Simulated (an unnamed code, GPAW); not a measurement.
**Second-order optical response of Sn2SO (model structure)**

Wanted: χ(2) of Sn2SO (model structure) below and across the gap. The structure is a model built here, which may or may not match a known phase. The cell is first relaxed with the unnamed code.

Method: DFT, PBE, plane-wave PAW (GPAW data sets), scalar-relativistic, independent-particle second-harmonic generation, in GPAW 26.7.0.

## Step 1: Set-up

The cell holds 4 atoms: 2 Sn, 1 S and 1 O. Its edges and angles: a = 4.022 Å, b = 3.700 Å, c = 29.230 Å, α = 90.0°, β = 90.0°, γ = 90.0°. The S of the upper face replaced by O in a single layer of SnS. Vacuum lies along c. The height across the vacuum is the one that the program set for its solve, not the one typed.

## Step 2: Relaxation

The structure was built or cut out here, so it is relaxed before any spectrum is computed.

This step: DFT, PBE, plane-wave PAW, default files, scalar-relativistic, relaxation (unnamed code).

input.yaml reads:

```yaml
crystal:
  lattice:
    - [4.02227172, 0.0, 0.0]
    - [0.0, 3.70023012, 0.0]
    - [0.0, 0.0, 18.92544]
  atoms:
    - { symbol: Sn, position: [0.0, 0.0, 0.57172949] }
    - { symbol: Sn, position: [0.5, 0.5, 0.42827051] }
    - { symbol: S, position: [0.0991, 0.0, 0.44463758] }
    - { symbol: O, position: [0.5991, 0.5, 0.55536242] }
  periodic: [true, true, false]
kpoints:
  mp_grid: { grid: [6, 6, 1] }
scf:
  occupations: { method: fermi_dirac, width: 0.05 }
hamiltonian:
  xc: pbe
output:
  forces: true
  stress: true
relax:
  f_tol: 0.02
  max_steps: 50
  cell: {}
```

Launch:

```console
> dft run input.yaml --threads 1 --pin off --max-ram 4096MiB --backend cpu --events-out ev --progress --plain --runs-dir out
```

Numbers of over 12 decimals in the logs are rounded to 6 here.

What it wrote:

```text
[...]
F+E_penalty+E_count = -13518.36013294 eV   max|allowed force component| = 8.239e-3 eV/Å   (the final SCF, on the basis selected at the relaxed cell)
  cell:  # Å, volume = 506.3892 Å³
    - [4.758831, 0.0, 0]
    - [0.0, 3.640446, 0.0]
    - [0, 0.0, 29.230049]
  atoms:
    - { symbol: Sn, position: [-0.118678, 0.0, 0.372820] }
    - { symbol: Sn, position: [0.516499, 0.500000, 0.279132] }
    - { symbol: S, position: [0.135969, 0.0, 0.294036] }
    - { symbol: O, position: [0.664410, 0.500000, 0.348944] }
[key lines of the parts left out:]
SCF converged after 7 iterations
Free energy (F): -13518.360133 eV
Fermi energy:    -4.231768 eV
P = ½ c Tr σ = 0.0021 N/m
```

Run time: 5.2 min. Hardware: 1 thread of Arm Neoverse V1, shared host; peak memory 0.58 GiB.

With the open boundary the program solves in a cell lengthened to 29.2 Å along the normal; volumes below are of that cell.

Relaxation path:

| step | energy less that of the first step (eV) | largest force component (eV/Å) | volume (Å³) |
| --- | --- | --- | --- |
| 1 | 0.0000 | 1.7051 | 435.04 |
| 2 | -0.6028 | 1.0240 | 437.77 |
| 3 | -0.8311 | 0.3417 | 442.15 |
| 4 | -0.9240 | 0.2816 | 458.89 |
| 5 | -0.9332 | 0.2015 | 464.25 |
| 6 | -0.9453 | 0.0751 | 470.78 |
| 7 | -0.9488 | 0.0792 | 475.28 |
| 8 | -0.9540 | 0.0363 | 481.86 |
| 9 | -0.9558 | 0.0301 | 482.67 |
| 10 | -0.9564 | 0.0152 | 481.42 |
| 11 | -0.9567 | 0.0097 | 480.45 |
| 12* | -0.9838 | 0.0081 | 480.45 |
| 13 | -0.9885 | 0.0196 | 487.88 |
| 14 | -0.9897 | 0.0587 | 498.93 |
| 15 | -0.9807 | 0.2006 | 503.85 |
| 16 | -0.9898 | 0.0147 | 500.08 |
| 17* | -0.9971 | 0.0149 | 500.08 |
| 18 | -0.9971 | 0.0080 | 502.61 |
| 19 | -0.9967 | 0.0082 | 506.39 |
| 20* | -0.9983 | 0.0082 | 506.39 |

Relaxation steps marked * repeat the geometry before them on a plane-wave basis chosen anew for their cell, so energy and pressure can jump there. Relaxation step 15 was tried and not accepted.

The run keeps the 2 symmetry operations that it works with, so distortions that break them were not tested.

| cell as run | before | after | change |
| --- | --- | --- | --- |
| a (Å) | 4.022 | 4.759 | +18.3 % |
| b (Å) | 3.700 | 3.640 | -1.6 % |

The atoms that moved most (Å, along periodic axes as changes of fractional coordinates times the final cell, across vacuum about the mean position):

| atom | dx | dy | dz | length |
| --- | --- | --- | --- | --- |
| Sn1 | -0.565 | 0.000 | 0.077 | 0.570 |
| O4 | 0.311 | 0.000 | -0.311 | 0.440 |
| S3 | 0.175 | 0.000 | 0.180 | 0.251 |
| Sn2 | 0.079 | 0.000 | 0.054 | 0.095 |

Final coordinates:

```cif
data_structure
_symmetry_space_group_name_H-M 'P 1'
_symmetry_Int_Tables_number 1
_cell_length_a 4.7588
_cell_length_b 3.6404
_cell_length_c 29.2300
_cell_angle_alpha 90.000
_cell_angle_beta 90.000
_cell_angle_gamma 90.000
_cell_volume 506.39
loop_
_atom_site_label
_atom_site_type_symbol
_atom_site_fract_x
_atom_site_fract_y
_atom_site_fract_z
_atom_site_occupancy
Sn1 Sn 0.88132 0.00000 0.37282 1
Sn2 Sn 0.51650 0.50000 0.27913 1
S3 S 0.13597 0.00000 0.29404 1
O4 O 0.66441 0.50000 0.34894 1
```

The relaxation ends with a largest force component of 0.0082 eV/Å.

## Step 3: Ground state

First the ground state: is it a metal or has it a gap?

This step: DFT, PBE, plane-wave PAW (GPAW data sets), scalar-relativistic, ground state (GPAW 26.7.0).

The cell differs from the one that the last finished run ended in (c 29.230 → 18.925 Å).

gs.py reads:

```python
from ase import Atoms
from ase.dft.bandgap import bandgap
from gpaw import GPAW, PW, FermiDirac

atoms = Atoms(['Sn', 'Sn', 'S', 'O'],
              cell=[[4.75883142, 0.00000000, 0.00000000],
                    [0.00000000, 3.64044606, 0.00000000],
                    [0.00000000, 0.00000000, 18.92544000]],
              scaled_positions=[[0.88132196, 0.00000000, 0.57234998],
                                [0.51649877, 0.50000000, 0.42765002],
                                [0.13596949, 0.00000000, 0.45066931],
                                [0.66440977, 0.50000000, 0.53547356]],
              pbc=[True, True, False])
atoms.calc = GPAW(mode=PW(450), xc='PBE', kpts={'size': (5, 6, 1), 'gamma': True},
                  occupations=FermiDirac(0.05), maxiter=150, txt='gs.txt')
print('energy (eV)', atoms.get_potential_energy())
print('Fermi level (eV)', atoms.calc.get_fermi_level())
print('valence electrons', atoms.calc.get_number_of_electrons())
print('gap (eV)', bandgap(atoms.calc, output=None)[0])
print('direct gap (eV)', bandgap(atoms.calc, direct=True, output=None)[0])
atoms.calc.write('gs.gpw')
```

Launch:

```console
> OMP_NUM_THREADS=1 python gs.py
```

What it wrote:

```text
__  _  _
 | _ |_)|_||  |
 |__||  | ||/\| - 26.7.0

Versions:
  Python: 3.12.14
  ASE:    3.29.0
  Numpy:  2.5.5
  Scipy:  1.18.1
  Libxc:  7.0.0

Input parameters:
  mode=PW(ecut=450.000000),
  kpts=MonkhorstPack(size=(5, 6, 1), gamma=True),
  maxiter=150,
  occupations=Occupations(name='fermi-dirac', width=0.05, fixmagmom=False),
  xc=XC(name='PBE')

Diagonalizing LCAO Hamiltonian
Converting LCAO to pw mode
[...]
|         24 |         2.696 |     0.000 |
|         25 |         2.908 |     0.000 |

Gap: 1.791 eV
Transition (v -> c):
  (s=0, k=0, n=19, [0.00, 0.00, 0.00]) -> (s=0, k=3, n=20, [0.00, 0.50, 0.00])
Direct/indirect transitions are different
Direct gap: 1.915 eV
Transition at: (s=0, k=3, n=19, [0.00, 0.50, 0.00])
vacuum-level: 2.679  # V

--- standard output ---
energy (eV) -19.365342
Fermi level (eV) -1.574962
valence electrons 40.0
gap (eV) 1.790526
direct gap (eV) 1.914686
[key lines of the parts left out:]
Converged in 11 steps
Free energy:     -19.365342
dipole moment: (2.927197, -23.974439, 0.048251)  # |e|*Ang
```

This step gave:

```
energy                 : -19.37 eV
Fermi energy           : -1.575 eV
gap on the k-mesh      : 1.791 eV
direct gap on the mesh : 1.915 eV
electrons              : 40
```

There is a gap, 1.79 eV on this mesh (points off the mesh can give less).

## Step 4: Momentum matrix elements

First the matrix elements, on the mesh without point-group folding.

This step: DFT, PBE, plane-wave PAW (GPAW data sets), scalar-relativistic, bands at fixed density, momentum matrix elements (GPAW 26.7.0).

nlo.py reads:

```python
from ase.dft.bandgap import bandgap
from gpaw import GPAW, FermiDirac
from gpaw.nlopt.matrixel import make_nlodata

calc = GPAW('gs.gpw').fixed_density(kpts={'size': (12, 15, 1), 'gamma': True}, nbands=42, convergence={'bands': 36},
                                    occupations=FermiDirac(0.001), symmetry={'point_group': False, 'time_reversal': True}, txt='nlo.txt')
print('gap (eV)', bandgap(calc, output=None)[0])
print('direct gap (eV)', bandgap(calc, direct=True, output=None)[0])
calc.write('nlo.gpw', mode='all')
make_nlodata('nlo.gpw', ni=8, nf=36).write('mml.npz')
```

Launch:

```console
> OMP_NUM_THREADS=1 python nlo.py
```

What it wrote:

```text
Diagonalizing LCAO Hamiltonian
Converting LCAO to pw mode
convergence criteria:
- Maximum integral of absolute [eigenst]ate change: 4e-08 eV^2 / valence electron
maximum number of iterations: 150

SCF iterations
|iter     |      energy | eigst |  dens |
|iter:   1||             | +2.67 |       |
|iter:   2||             | +1.32 |       |
|iter:   3||             | +0.71 |       |
[...]
|iter:  13||             | -6.54 |       |
|iter:  14||             | -7.14 |       |
|iter:  15||             | -7.62c|       |
SCF steps: 15
  __  _  _
 | _ |_)|_||  |
[...]
--------------------------------------------------------------------
Compute the momentum matrix elements:        10.011     0.005   0.1% |
 Contribution from PAW corrections:           1.427     1.427  14.3% |-----|
 Contribution from pseudo wave functions:     8.578     8.578  85.7% |---------------------------------|
Get energies and fermi levels:                0.000     0.000   0.0% |
Other:                                        0.000     0.000   0.0% |
--------------------------------------------------------------------
Total:                                                 10.011 100.0%
```

Read-outs, printed or worked out from the files:

| Item | Value |
| --- | --- |
| direct gap on the mesh | 1.932 eV |

## Step 5: Second-harmonic generation

χ(2) couples two photons to one and vanishes in a crystal with a centre of inversion.

This step: DFT, PBE, plane-wave PAW (GPAW data sets), scalar-relativistic, independent-particle second-harmonic generation (GPAW 26.7.0).

shg.py reads:

```python
import numpy as np
from gpaw.mpi import world
from gpaw.nlopt.basic import NLOData
from gpaw.nlopt.shg import get_shg

nlodata = NLOData.load('mml.npz', comm=world)
w = np.linspace(0.05, 6, 121)
for pol in ['xxx', 'xxz', 'xyy', 'xzz']:
    x = get_shg(nlodata, freqs=w, eta=0.1, pol=pol, eshift=0.5, gauge='lg', out_name=f'shg_{pol}.npy')
    np.savetxt(f'shg_{pol}.txt', np.c_[w, x[1].real * 1e12, x[1].imag * 1e12], fmt='%.5g', header='eV, Re and Im chi(2) in pm/V')
```

Launch:

```console
> OMP_NUM_THREADS=1 python shg.py
```

What it wrote:

```text

--- standard output ---
Calculating SHG spectrum (in 1 cores).
Calculation in the lg gauge for element xxx.
[...]
```

Numbers from this step:

```
largest chi(2) component at low energy : 27.56 nm pm/V
largest chi(2) at a resonance          : 680.8 nm pm/V
```

Table of |χ(2)(−2ω;ω,ω)| by pump photon energy; values in nm pm/V:

| pump photon energy (eV) | xxx | xxz | xyy | xzz |
| --- | --- | --- | --- | --- |
| 0.25 | 16.5 | 28.6 | 20.6 | 6.19 |
| 0.50 | 21.5 | 32.5 | 22.8 | 6.22 |
| 0.75 | 34.2 | 41.0 | 27.2 | 6.24 |
| 1.00 | 71.8 | 61.6 | 36.3 | 6.12 |
| 1.25 | 241 | 130 | 62.6 | 5.99 |
| 1.50 | 446 | 114 | 124 | 8.54 |
| 1.75 | 539 | 120 | 234 | 5.90 |
| 2.00 | 618 | 134 | 305 | 29.5 |
| 2.25 | 407 | 161 | 430 | 57.8 |
| 2.50 | 250 | 82.3 | 657 | 39.1 |
| 2.75 | 167 | 98.4 | 217 | 56.9 |
| 3.00 | 100 | 88.0 | 306 | 76.9 |
| 3.25 | 45.1 | 58.4 | 195 | 45.7 |
| 3.50 | 58.9 | 43.1 | 173 | 32.4 |
| 3.75 | 63.2 | 61.3 | 103 | 65.8 |
| 4.00 | 27.2 | 48.0 | 72.4 | 26.8 |
| 4.25 | 68.9 | 50.2 | 36.1 | 20.0 |
| 4.50 | 49.4 | 16.3 | 43.5 | 14.3 |
| 4.75 | 35.6 | 52.6 | 65.1 | 29.5 |
| 5.00 | 36.3 | 29.8 | 88.8 | 18.6 |
| 5.25 | 14.8 | 8.78 | 59.8 | 14.6 |
| 5.50 | 28.9 | 13.1 | 61.2 | 18.1 |
| 5.75 | 35.8 | 6.17 | 50.7 | 47.2 |
| 6.00 | 9.21 | 21.1 | 50.5 | 18.7 |

## Step 6: Outcome

```yaml
largest_chi_2_component_at_low_energy_second_harmonic_generation_xxz_scissors_0p5_ev: 27.6 nm pm/V
```

**Reading.** The largest component at low energy is 27.6 nm pm/V with a scissors shift of 0.5 eV; the highest resonance of the components run reaches 681 nm pm/V on the program's fine grid, a height that hangs on mesh and broadening. Heights and fine structure depend on the k-mesh and the broadening typed. These are independent-particle sums without local fields or excitons; the scissors shift is typed, and χ(2) falls as the gap grows. The scripts print values over the cell's volume; the tables give them times the cell height, 1.89 nm. Besides steps told in other documents, this task had 2 steps that the program refused or didn't finish and 2 runs with a known fault of program or setting; those not told in a step above aren't shown.

[Machine, clock and banner lines and Python warnings are left out of the logs.]

[Logs are printed without paths, hosts, clocks, repeated set-up lines and the standing remarks that a program may print on its own settings, such as how far it seeks lower states.]

[Hosts, paths, dates, database ids (printed as entryN), source tags and the programs' standing remarks are cut or masked in the printed files.]
